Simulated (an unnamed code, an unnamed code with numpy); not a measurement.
**Al2O3: deformation potentials from strained cells**

Wanted: volume and shear deformation potentials of Al2O3, with elastic constants from the same runs. The cell was relaxed beforehand at this level; its volume lies 1.2 % over that of the starting entry.

Program: the unnamed code. Level of theory: DFT PBEsol, scalar-relativistic, plane waves, PAW; PAW set soft_1. Results are calculated unless marked as measured.

Report form: the programs' logs are mostly left out.

## 1. The structure

Symmetry: Cmc2_1, No. 36, orthorhombic system. The conventional cell has a = 9.708 Å, b = 5.530 Å, c = 4.941 Å, α = 90.00°, β = 90.00°, γ = 90.00°. Al has 4 O at 1.69 to 1.81 Å nearest. Nearest to O lie 2 Al at 1.69 Å. Nearest to O lie 3 Al at 1.79 to 1.81 Å. Farther neighbours and most contacts between anions are not listed.

## 2. Tighter thresholds

The runs that follow take small differences, which need a base closer to rest than an ordinary relaxation gives.

input.yaml

```yaml
crystal:
  lattice:
    - [4.8540841269, -2.7648528615, 0.0]
    - [4.8540841269, 2.7648528615, 0.0]
    - [0.0, 0.0, 4.9407441942]
  atoms:
    - { symbol: Al, position: [0.9926541438, 0.6717391558, 0.9311941723] }
    - { symbol: Al, position: [0.3282608442, 0.0073458562, 0.9311941723] }
    - { symbol: Al, position: [0.6717391558, 0.9926541438, 0.4311941723] }
    - { symbol: Al, position: [0.0073458562, 0.3282608442, 0.4311941723] }
    - { symbol: O, position: [0.7811494034, 0.2188505966, 0.4913597515] }
    - { symbol: O, position: [0.8984453419, 0.658823482, 0.5869959519] }
    - { symbol: O, position: [0.341176518, 0.1015546581, 0.5869959519] }
    - { symbol: O, position: [0.658823482, 0.8984453419, 0.0869959519] }
    - { symbol: O, position: [0.1015546581, 0.341176518, 0.0869959519] }
    - { symbol: O, position: [0.2188505966, 0.7811494034, 0.9913597515] }
kpoints:
  mp_grid: { grid: [4, 4, 4] }
hamiltonian:
  xc: pbesol
  pseudopotentials: { kind: paw, paw: { folder: soft_1 }, xc_functional: pbe }
scf:
  occupations: { method: fixed }
output:
  forces: true
  stress: true
  eigenvalues: true
basis:
  ecutwfc: 600.0
relax:
  adjacent_minimum: "off"
  f_tol: 0.001
  max_steps: 60
  cell: { stress_tol: 0.01 }
```

The run is started by

```bash
$ dft run input.yaml --threads 8 --pin off --max-ram 16384MiB --backend cpu --events-out ev --progress --plain --runs-dir out
```

Elapsed: 6.1 s, on 8 threads of Arm Neoverse V2, shared host; peak memory 0.68 GiB.

Little changed from the start: no atom moved by 0.005 Å and no cell edge by 0.1 %.

A gap read on the k-mesh alone can miss the band edges.

This step gave:

| Property | Result |
| --- | --- |
| free energy | -5477.5716 eV |
| pressure | 2.28e-5 GPa |
| energy per atom | -547.7572 eV |
| volume per atom | 13.26 Å³/atom |
| VBM k | 0, 0, 0 |
| CBM k | 0, 0, 0 |
| gap on the ground-state mesh | 4.175 eV |
| direct gap on the ground-state mesh | 4.175 eV |

## 3. Effective masses

The curvature is taken from levels at small steps around each extremum, in 13 directions and at two step lengths.

input.yaml

```yaml
crystal:
  lattice:
    - [4.8539578479, -2.7651021097, 0.0]
    - [4.8539578479, 2.7651021097, 0.0]
    - [0.0, 0.0, 4.9405372937]
  atoms:
    - { symbol: Al, position: [0.9926308012, 0.6717638078, 0.9312005677] }
    - { symbol: Al, position: [0.3282361922, 0.0073691988, 0.9312005677] }
    - { symbol: Al, position: [0.6717638078, 0.9926308012, 0.4312005677] }
    - { symbol: Al, position: [0.0073691988, 0.3282361922, 0.4312005677] }
    - { symbol: O, position: [0.7811646646, 0.2188353354, 0.491357684] }
    - { symbol: O, position: [0.898464699, 0.6588077272, 0.5869905903] }
    - { symbol: O, position: [0.3411922728, 0.101535301, 0.5869905903] }
    - { symbol: O, position: [0.6588077272, 0.898464699, 0.0869905903] }
    - { symbol: O, position: [0.101535301, 0.3411922728, 0.0869905903] }
    - { symbol: O, position: [0.2188353354, 0.7811646646, 0.991357684] }
kpoints:
  mp_grid: { grid: [4, 4, 4] }
hamiltonian:
  xc: pbesol
  pseudopotentials: { kind: paw, paw: { folder: soft_1 }, xc_functional: pbe }
scf:
  occupations: { method: gaussian, width: 0.01 }
  n_extra_bands: 16
output:
  eigenvalues: true
  eigenstates:
    kpoints:
      - [0.0, 0.0, 0.0]
      - [0.006180251, 0.006180251, 0.0]
      - [-0.003520637, 0.003520637, 0.0]
      - [0.0, 0.0, 0.006290487]
      - [0.001880631, 0.006859564, 0.0]
      - [0.006859564, 0.001880631, 0.0]
      - [0.004370097, 0.004370097, 0.004448046]
      - [0.004370097, 0.004370097, -0.004448046]
      [... 151 more points cut here ...]
basis:
  ecutwfc: 600.0
checkpoint:
  read: start.run
  write: ck
  compress: false
  write_wavefunctions: false
  write_every: 100000
```

Run time: 16 s. Hardware: 8 threads; peak memory 1.1 GiB.

This step gave:

```yaml
free_energy: -5477.5718 eV
gap: 4.175 eV
least_direct_gap_at_the_extrema: 4.175 eV
```

Principal masses from central differences at 0.008 and 0.03 1/Å; none where several bands meet, where no mass tensor could be fitted or where the gap at the point is too small for a parabola. Band extrema:

```csv
band,point,k1,k2,k3,valleys in the zone,degeneracy,E - E_VBM (eV),direct gap there (eV),m1 (m_e),m2 (m_e),m3 (m_e),DOS mass of one valley (m_e),conductivity mass (m_e),non-parabolicity (1/eV)
conduction,Γ,0,0,0,1,1,4.175,4.175,0.411,0.438,0.484,0.443,0.442,-
valence,Γ,0,0,0,1,1,0,4.175,4.79,5.67,26.6,8.97,7.1,-
valence,"(0.08,-0.08,0.15)",0.0824,-0.0824,0.151,4,1,-0.0038,4.758,2.49,2.63,33.8,6.05,3.69,-
```

The refined gap is 4.175 eV, within a few meV of the value on the ground-state mesh.

## 4. Strained cell: uniform, +0.5 %

Uniform scaling of the cell gives the volume potentials and the stiffness against it.

The cell differs from the one that the last finished run ended in (a 5.586 → 5.614 Å, b 5.586 → 5.614 Å, c 4.941 → 4.965 Å).

input.yaml

```yaml
crystal:
  lattice:
    - [4.8782276371, -2.7789276202, 0.0]
    - [4.8782276371, 2.7789276202, 0.0]
    - [0.0, 0.0, 4.9652399801]
  atoms:
    - { symbol: Al, position: [0.9926308012, 0.6717638078, 0.9312005677] }
    - { symbol: Al, position: [0.3282361922, 0.0073691988, 0.9312005677] }
    - { symbol: Al, position: [0.6717638078, 0.9926308012, 0.4312005677] }
    - { symbol: Al, position: [0.0073691988, 0.3282361922, 0.4312005677] }
    - { symbol: O, position: [0.7811646646, 0.2188353354, 0.491357684] }
    - { symbol: O, position: [0.898464699, 0.6588077272, 0.5869905903] }
    - { symbol: O, position: [0.3411922728, 0.101535301, 0.5869905903] }
    - { symbol: O, position: [0.6588077272, 0.898464699, 0.0869905903] }
    - { symbol: O, position: [0.101535301, 0.3411922728, 0.0869905903] }
    - { symbol: O, position: [0.2188353354, 0.7811646646, 0.991357684] }
kpoints:
  mp_grid: { grid: [4, 4, 4] }
hamiltonian:
  xc: pbesol
  pseudopotentials: { kind: paw, paw: { folder: soft_1 }, xc_functional: pbe }
scf:
  occupations: { method: gaussian, width: 0.01 }
  n_extra_bands: 10
output:
  forces: true
  stress: true
  eigenvalues: true
  eigenstates: { kpoints: [[0.0, 0.0, 0.0], [0.0, 0.0, 0.0]] }
  write_potential: true
  volumetric_format: npy
basis:
  ecutwfc: 600.0
relax:
  adjacent_minimum: "off"
  f_tol: 0.002
  max_steps: 30
```

Wall time 9.8 s (8 threads); peak memory 0.7 GiB.

Step by step:

```csv
step,energy less that of the first step (eV),largest force component (eV/Å)
1,0.0000,0.0870
2,-0.0020,0.0727
3,-0.0048,0.0302
4,-0.0041,0.0946
5,-0.0053,0.0059
6,-0.0053,0.0001
```

Relaxation step 4 was tried and not accepted.

Forces are held to the 4 operations that the run works with; a distortion that breaks them can't arise in this run.

The atoms that moved most (Å):

```csv
atom,dx,dy,dz,length
O5,0.000,-0.034,-0.027,0.044
O10,0.000,0.034,-0.027,0.044
O6,-0.018,0.004,0.010,0.021
O7,0.018,0.004,0.010,0.021
O8,-0.018,-0.004,0.010,0.021
O9,0.018,-0.004,0.010,0.021
Al1,-0.005,0.007,0.003,0.009
Al3,-0.005,-0.007,0.003,0.009
```

Final coordinates:

```
Al O
1.0
     4.87823   -2.77893    0.00000
     4.87823    2.77893    0.00000
     0.00000    0.00000    4.96524
Al O
4 6
Direct
  0.99090 0.67250 0.93189
  0.32750 0.00910 0.93189
  0.67250 0.99090 0.43189
  0.00910 0.32750 0.43189
  0.78728 0.21272 0.48582
  0.89580 0.65772 0.58907
  0.34228 0.10420 0.58907
  0.65772 0.89580 0.08907
  0.10420 0.34228 0.08907
  0.21272 0.78728 0.98582
```

From the run's Fermi level; bands 1 to 24 are filled. Levels at the listed points:

```csv
k1,k2,k3,band 22 (eV),band 23 (eV),band 24 (eV),band 25 (eV),band 26 (eV),band 27 (eV)
0,0,0,-2.524,-2.075,-2.051,2.051,6.379,6.452
0,0,0,-2.524,-2.075,-2.051,2.051,6.379,6.452
```

The pressure is -1.37 GPa.

## 5. Strained cell: uniform, -0.5 %

The same strain reversed: the difference of the two runs gives the linear term.

The cell differs from the one that the last finished run ended in (a 5.614 → 5.558 Å, b 5.614 → 5.558 Å, c 4.965 → 4.916 Å).

Changes to input.yaml since step 4:

```diff
@@ -2,5 +2,5 @@
   lattice:
-    - [4.8782276371, -2.7789276202, 0.0]
-    - [4.8782276371, 2.7789276202, 0.0]
-    - [0.0, 0.0, 4.9652399801]
+    - [4.8296880587, -2.7512765991, 0.0]
+    - [4.8296880587, 2.7512765991, 0.0]
+    - [0.0, 0.0, 4.9158346072]
   atoms:
```

Elapsed: 10 s, on 8 threads; peak memory 0.68 GiB; 75 s of CPU time.

Step by step:

```csv
step,energy less that of the first step (eV),largest force component (eV/Å)
1,0.0000,0.0916
2,-0.0020,0.0790
3,-0.0053,0.0601
4,-0.0029,0.2274
5,-0.0061,0.0126
6,-0.0062,0.0015
7,-0.0062,0.0015
```

Relaxation step 4 was tried and not accepted.

The run keeps the 4 symmetry operations that it works with, so distortions that break them were not tested.

The atoms that moved most (Å):

```csv
atom,dx,dy,dz,length
O5,0.000,0.035,0.029,0.046
O10,0.000,-0.035,0.029,0.046
O8,0.021,0.006,-0.011,0.024
O6,0.021,-0.006,-0.011,0.024
O9,-0.021,0.006,-0.011,0.024
O7,-0.021,-0.006,-0.011,0.024
Al4,-0.006,0.007,-0.003,0.010
Al2,-0.006,-0.007,-0.003,0.010
```

The relaxed structure:

```
Al O
1.0
     4.82969   -2.75128    0.00000
     4.82969    2.75128    0.00000
     0.00000    0.00000    4.91583
Al O
4 6
Direct
  0.99452 0.67106 0.93052
  0.32894 0.00548 0.93052
  0.67106 0.99452 0.43052
  0.00548 0.32894 0.43052
  0.77482 0.22518 0.49735
  0.90161 0.65991 0.58468
  0.34009 0.09839 0.58468
  0.65991 0.90161 0.08468
  0.09839 0.34009 0.08468
  0.22518 0.77482 0.99735
```

From the run's Fermi level; bands 1 to 24 are filled. Levels at the listed points:

```csv
k1,k2,k3,band 22 (eV),band 23 (eV),band 24 (eV),band 25 (eV),band 26 (eV),band 27 (eV)
0,0,0,-2.591,-2.206,-2.121,2.121,6.381,6.646
0,0,0,-2.591,-2.206,-2.121,2.121,6.381,6.646
```

The pressure is 1.29 GPa.

From the first step to the last the energy fell by 0.006 eV, and the largest move was 0.046 Å (O5 and 1 other atom alike).

## 6. Strained cell: along x, +0.5 %

A stretch along x gives the potentials and stresses for that axis.

The cell differs from the one that the last finished run ended in (a 5.558 → 5.607 Å, b 5.558 → 5.607 Å, c 4.916 → 4.941 Å, γ 59.3 → 59.1°).

Changes to input.yaml since step 5:

```diff
@@ -2,5 +2,5 @@
   lattice:
-    - [4.8296880587, -2.7512765991, 0.0]
-    - [4.8296880587, 2.7512765991, 0.0]
-    - [0.0, 0.0, 4.9158346072]
+    - [4.8782276371, -2.7651021097, 0.0]
+    - [4.8782276371, 2.7651021097, 0.0]
+    - [0.0, 0.0, 4.9405372937]
   atoms:
```

Wall time 7.7 s (8 threads); peak memory 0.7 GiB.

Relaxation path:

```csv
step,energy less that of the first step (eV),largest force component (eV/Å)
1,0.0000,0.1629
2,-0.0011,0.0902
3,-0.0019,0.0178
4,-0.0021,0.0104
5,-0.0022,0.0007
```

The run keeps the 4 symmetry operations that it works with, so distortions that break them were not tested.

The atoms that moved most (Å):

```csv
atom,dx,dy,dz,length
O10,0.000,0.011,-0.011,0.016
O5,0.000,-0.011,-0.011,0.016
O7,0.005,0.002,0.003,0.007
O6,-0.005,0.002,0.003,0.007
O9,0.005,-0.002,0.003,0.007
O8,-0.005,-0.002,0.003,0.007
```

Final coordinates:

```
Al O
1.0
     4.87823   -2.76510    0.00000
     4.87823    2.76510    0.00000
     0.00000    0.00000    4.94054
Al O
4 6
Cartesian
  8.1208 -0.8881 4.6028
  1.6357 -0.8881 4.6028
  8.1208 0.8881 2.1325
  1.6357 0.8881 2.1325
  4.8782 -1.5656 2.4163
  7.5913 -0.6608 2.9035
  2.1652 -0.6608 2.9035
  7.5913 0.6608 0.4332
  2.1652 0.6608 0.4332
  4.8782 1.5656 4.8866
```

From the run's Fermi level; bands 1 to 24 are filled. Levels at the listed points:

```csv
k1,k2,k3,band 22 (eV),band 23 (eV),band 24 (eV),band 25 (eV),band 26 (eV),band 27 (eV)
0,0,0,-2.549,-2.119,-2.077,2.077,6.365,6.511
0,0,0,-2.549,-2.119,-2.077,2.077,6.365,6.511
```

The relaxation ends 0.2 meV an atom lower, with a largest force component of 6.7e-4 eV/Å.

## 7. Strained cell: along x, -0.5 %

The opposite sign, so that central differences cancel the even orders.

The cell differs from the one that the last finished run ended in (a 5.607 → 5.565 Å, b 5.607 → 5.565 Å, γ 59.1 → 59.6°).

Changes to input.yaml since step 6:

```diff
@@ -2,4 +2,4 @@
   lattice:
-    - [4.8782276371, -2.7651021097, 0.0]
-    - [4.8782276371, 2.7651021097, 0.0]
+    - [4.8296880587, -2.7651021097, 0.0]
+    - [4.8296880587, 2.7651021097, 0.0]
     - [0.0, 0.0, 4.9405372937]
```

Elapsed: 7.8 s, on 8 threads; peak memory 0.68 GiB; 57 s of CPU time.

Relaxation path:

```csv
step,energy less that of the first step (eV),largest force component (eV/Å)
1,0.0000,0.1714
2,-0.0012,0.0941
3,-0.0021,0.0204
4,-0.0023,0.0122
5,-0.0024,0.0007
```

Forces are held to the 4 operations that the run works with; a distortion that breaks them can't arise in this run.

The atoms that moved most (Å):

```csv
atom,dx,dy,dz,length
O5,0.000,0.011,0.012,0.016
O10,0.000,-0.011,0.012,0.016
O9,-0.006,0.002,-0.004,0.007
O8,0.006,0.002,-0.004,0.007
O7,-0.006,-0.002,-0.004,0.007
O6,0.006,-0.002,-0.004,0.007
```

The relaxed structure:

```xyz
10
Lattice="4.8297 -2.7651 0.0000 4.8297 2.7651 0.0000 0.0000 0.0000 4.9405" Properties=species:S:1:pos:R:3 pbc="T T T"
Al    8.0372   -0.8864    4.5984
Al    1.6222   -0.8864    4.5984
Al    8.0372    0.8864    2.1282
Al    1.6222    0.8864    2.1282
O     4.8297   -1.5439    2.4392
O     7.5271   -0.6648    2.8964
O     2.1323   -0.6648    2.8964
O     7.5271    0.6648    0.4262
O     2.1323    0.6648    0.4262
O     4.8297    1.5439    4.9095
```

From the run's Fermi level; bands 1 to 24 are filled. Levels at the listed points:

```csv
k1,k2,k3,band 22 (eV),band 23 (eV),band 24 (eV),band 25 (eV),band 26 (eV),band 27 (eV)
0,0,0,-2.572,-2.16,-2.097,2.097,6.394,6.59
0,0,0,-2.572,-2.16,-2.097,2.097,6.394,6.59
```

The relaxation ends 0.2 meV an atom lower, with a largest force component of 6.8e-4 eV/Å.

## 8. Strained cell: along y, +0.5 %

A stretch along y gives the potentials and stresses for that axis.

The cell differs from the one that the last finished run ended in (a 5.565 → 5.593 Å, b 5.565 → 5.593 Å).

Changes to input.yaml since step 7:

```diff
@@ -2,4 +2,4 @@
   lattice:
-    - [4.8296880587, -2.7651021097, 0.0]
-    - [4.8296880587, 2.7651021097, 0.0]
+    - [4.8539578479, -2.7789276202, 0.0]
+    - [4.8539578479, 2.7789276202, 0.0]
     - [0.0, 0.0, 4.9405372937]
```

It took 8.7 s on 8 threads; peak memory 0.69 GiB; 64 s of CPU time.

From the run's Fermi level; bands 1 to 24 are filled. Levels at the listed points:

```csv
k1,k2,k3,band 22 (eV),band 23 (eV),band 24 (eV),band 25 (eV),band 26 (eV),band 27 (eV)
0,0,0,-2.552,-2.124,-2.074,2.074,6.389,6.503
0,0,0,-2.552,-2.124,-2.074,2.074,6.389,6.503
```

## 9. Strained cell: along y, -0.5 %

The cell differs from the one that the last finished run ended in (a 5.593 → 5.579 Å, b 5.593 → 5.579 Å, γ 59.6 → 59.1°).

Changes to input.yaml since step 8:

```diff
@@ -2,4 +2,4 @@
   lattice:
-    - [4.8539578479, -2.7789276202, 0.0]
-    - [4.8539578479, 2.7789276202, 0.0]
+    - [4.8539578479, -2.7512765991, 0.0]
+    - [4.8539578479, 2.7512765991, 0.0]
     - [0.0, 0.0, 4.9405372937]
```

Wall time 8.6 s (8 threads); peak memory 0.69 GiB; 63 s of CPU time.

From the run's Fermi level; bands 1 to 24 are filled. Levels at the listed points:

```csv
k1,k2,k3,band 22 (eV),band 23 (eV),band 24 (eV),band 25 (eV),band 26 (eV),band 27 (eV)
0,0,0,-2.569,-2.155,-2.1,2.1,6.369,6.598
0,0,0,-2.569,-2.155,-2.1,2.1,6.369,6.598
```

## 10. Strained cell: along z, +0.5 %

A stretch along z gives the potentials and stresses for that axis.

The cell differs from the one that the last finished run ended in (c 4.941 → 4.965 Å, γ 59.1 → 59.3°; other edges change by under 0.2 %).

Changes to input.yaml since step 9:

```diff
@@ -2,5 +2,5 @@
   lattice:
-    - [4.8539578479, -2.7512765991, 0.0]
-    - [4.8539578479, 2.7512765991, 0.0]
-    - [0.0, 0.0, 4.9405372937]
+    - [4.8539578479, -2.7651021097, 0.0]
+    - [4.8539578479, 2.7651021097, 0.0]
+    - [0.0, 0.0, 4.9652399801]
   atoms:
```

Elapsed: 10 s, on 8 threads; peak memory 0.7 GiB; 75 s of CPU time.

From the run's Fermi level; bands 1 to 24 are filled. Levels at the listed points:

```csv
k1,k2,k3,band 22 (eV),band 23 (eV),band 24 (eV),band 25 (eV),band 26 (eV),band 27 (eV)
0,0,0,-2.546,-2.109,-2.076,2.076,6.385,6.54
0,0,0,-2.546,-2.109,-2.076,2.076,6.385,6.54
```

## 11. Strained cell: along z, -0.5 %

The cell differs from the one that the last finished run ended in (c 4.965 → 4.916 Å).

Changes to input.yaml since step 10:

```diff
@@ -4,3 +4,3 @@
     - [4.8539578479, 2.7651021097, 0.0]
-    - [0.0, 0.0, 4.9652399801]
+    - [0.0, 0.0, 4.9158346072]
   atoms:
```

The job ended after 9.7 s (8 threads; peak memory 0.68 GiB; 72 s of CPU time).

From the run's Fermi level; bands 1 to 24 are filled. Levels at the listed points:

```csv
k1,k2,k3,band 22 (eV),band 23 (eV),band 24 (eV),band 25 (eV),band 26 (eV),band 27 (eV)
0,0,0,-2.575,-2.17,-2.099,2.099,6.376,6.562
0,0,0,-2.575,-2.17,-2.099,2.099,6.376,6.562
```

## 12. Deformation potentials

Levels of different cells share no zero. Differences between bands need none; single edges are taken against the potential at the nuclei.

This step: DFT PBEsol, scalar-relativistic, plane waves, PAW; PAW set soft_1 (unnamed code with numpy post-processing).

This step gave:

```yaml
modulus_for_uniform_scaling_voigt: 88.6 GPa
conduction_volume_potential: -2.101 eV, from the electrostatic potential at the nuclei
valence_volume_potential: 2.516 eV, from the electrostatic potential at the nuclei
longitudinal_constants: 216.4, 130.7, 154.8 GPa, along x, y and z of the run's Cartesian frame, ions relaxed
volume_deformation_potential_of_the_gap: -4.617 eV, dE_gap/dlnV
```

Central differences at +-0.005; hydro per unit volume strain; mean over a degenerate set; potential at the nuclei: smooth potential under a Gaussian of 0.2 Å, mean over atoms; neither reference gives absolute potentials; axial rows are left out, since a level close to the edge can cross it under strain. Deformation, by row:

```csv
strain,band,point,kx (Å⁻¹),ky (Å⁻¹),kz (Å⁻¹),"dE/d(strain), from the electrostatic potential at the nuclei (eV)",the same from the deepest semicore band (eV),lowest branch less the mean (eV),highest branch less the mean (eV)
hydro,conduction,Γ,0,0,0,-2.101,-,-,-
hydro,valence,Γ,0,0,0,2.516,-,-,-
```

One per cent more volume, by uniform scaling, moves the gap of 4.17 eV by -46 meV.

## 13. Outcome

- modulus for uniform scaling (Voigt): 88.6 GPa
- conduction volume potential: -2.101 eV, from the electrostatic potential at the nuclei
- valence volume potential: 2.516 eV, from the electrostatic potential at the nuclei
- longitudinal constants: 216.4, 130.7, 154.8 GPa, along x, y and z of the run's Cartesian frame, ions relaxed
- volume deformation potential of the gap: -4.617 eV, dE_gap/dlnV

In words: The gap changes by -4.62 eV per unit of uniform volume strain; no pressure coefficient is given, since the simple scheme used here fails for monoclinic and triclinic cells, for very soft cells and where levels near the edge can cross. Uniform shrinking of the cell opens the gap. Differences between bands need no reference. Shifts of a single edge depend on the reference, and the one used here is not absolute. Principal masses come from a fit over all directions and scatter against single directions by up to about 15 % where the bands are not parabolic. The PAW files were made for PBE, whichever functional acts on the valence electrons.

[Launcher and loader lines and one remark on files are left out of these logs.]

[Logs are printed without paths, hosts, clocks, repeated set-up lines and the standing remarks that a program may print on its own settings, such as how far it seeks lower states.]

[Hosts, paths, dates, database ids (printed as entryN), source tags and the programs' standing remarks are cut or masked in the printed files.]
